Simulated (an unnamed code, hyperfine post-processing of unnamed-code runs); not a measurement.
# Reading the 23Na spectrum of NaCrO2

Calculated values: DFT, PBEsol+U, plane-wave PAW, default files (PAW set soft_2), collinear spin, scalar-relativistic (unnamed code), contact and point-dipole shifts scaled to 298 K with Θ = 0 K (a pure Curie law); spin-only moments, above the ordering temperature.

```cif
data_structure
_symmetry_space_group_name_H-M 'P 1'
_symmetry_Int_Tables_number 1
_cell_length_a 5.9816
_cell_length_b 2.9908
_cell_length_c 5.5306
_cell_angle_alpha 74.313
_cell_angle_beta 74.313
_cell_angle_gamma 60.000
_cell_volume 81.40
loop_
_atom_site_label
_atom_site_type_symbol
_atom_site_fract_x
_atom_site_fract_y
_atom_site_fract_z
_atom_site_occupancy
Cr1 Cr 0.00000 0.00000 0.00000 1
Cr2 Cr 0.50000 0.00000 0.00000 1
Na3 Na 0.25000 0.50000 0.50000 1
Na4 Na 0.75000 0.50000 0.50000 1
O5 O 0.13376 0.26752 0.19744 1
O6 O 0.63376 0.26752 0.19744 1
O7 O 0.36624 0.73248 0.80256 1
O8 O 0.86624 0.73248 0.80256 1
```

23Na MAS at 4.7 T (53.0 MHz), 20 kHz, 298 K; contact and dipolar shift alone, no orbital or quadrupolar part; lines under 1.5 % of the strongest are left out. NMR lines, with heights relative to the strongest:

```csv
position (ppm),intensity
-972.1,4.6
-594.5,27
-216.9,100
160.8,93
538.4,50
916.0,11
1293.6,54
1671.2,34
2048.9,26
2426.5,10
2804.1,3.3
```

Q: Find the isotropic shifts among the lines and assign them to the Na sites.

Sidebands are spaced by 378 ppm (the spinning rate over the resonance of 53.0 MHz). An isotropic line need not be the tallest: it is the area-weighted centre of its own family of sidebands, and the one that stays put when the rate is changed. Isotropic shifts: 538 ppm for atom 3 and the 1 atom equivalent to it (12 Cr through links of 92° (12) and 168° (6)), reduced anisotropy 1947 ppm.

Measured cost: 31 s on 4 threads of Arm Neoverse V1, shared host (unnamed code, SCF and fields at the nuclei, PBEsol+U, spin-polarised, NaCrO2, 8 atoms, k-mesh 8×8×8, cutoff 420 eV).

[Logs are printed without paths, hosts, clocks, repeated set-up lines and the standing remarks that a program may print on its own settings, such as how far it seeks lower states.]

[Hosts, paths, dates, database ids (printed as entryN), source tags and the programs' standing remarks are cut or masked in the printed files.]
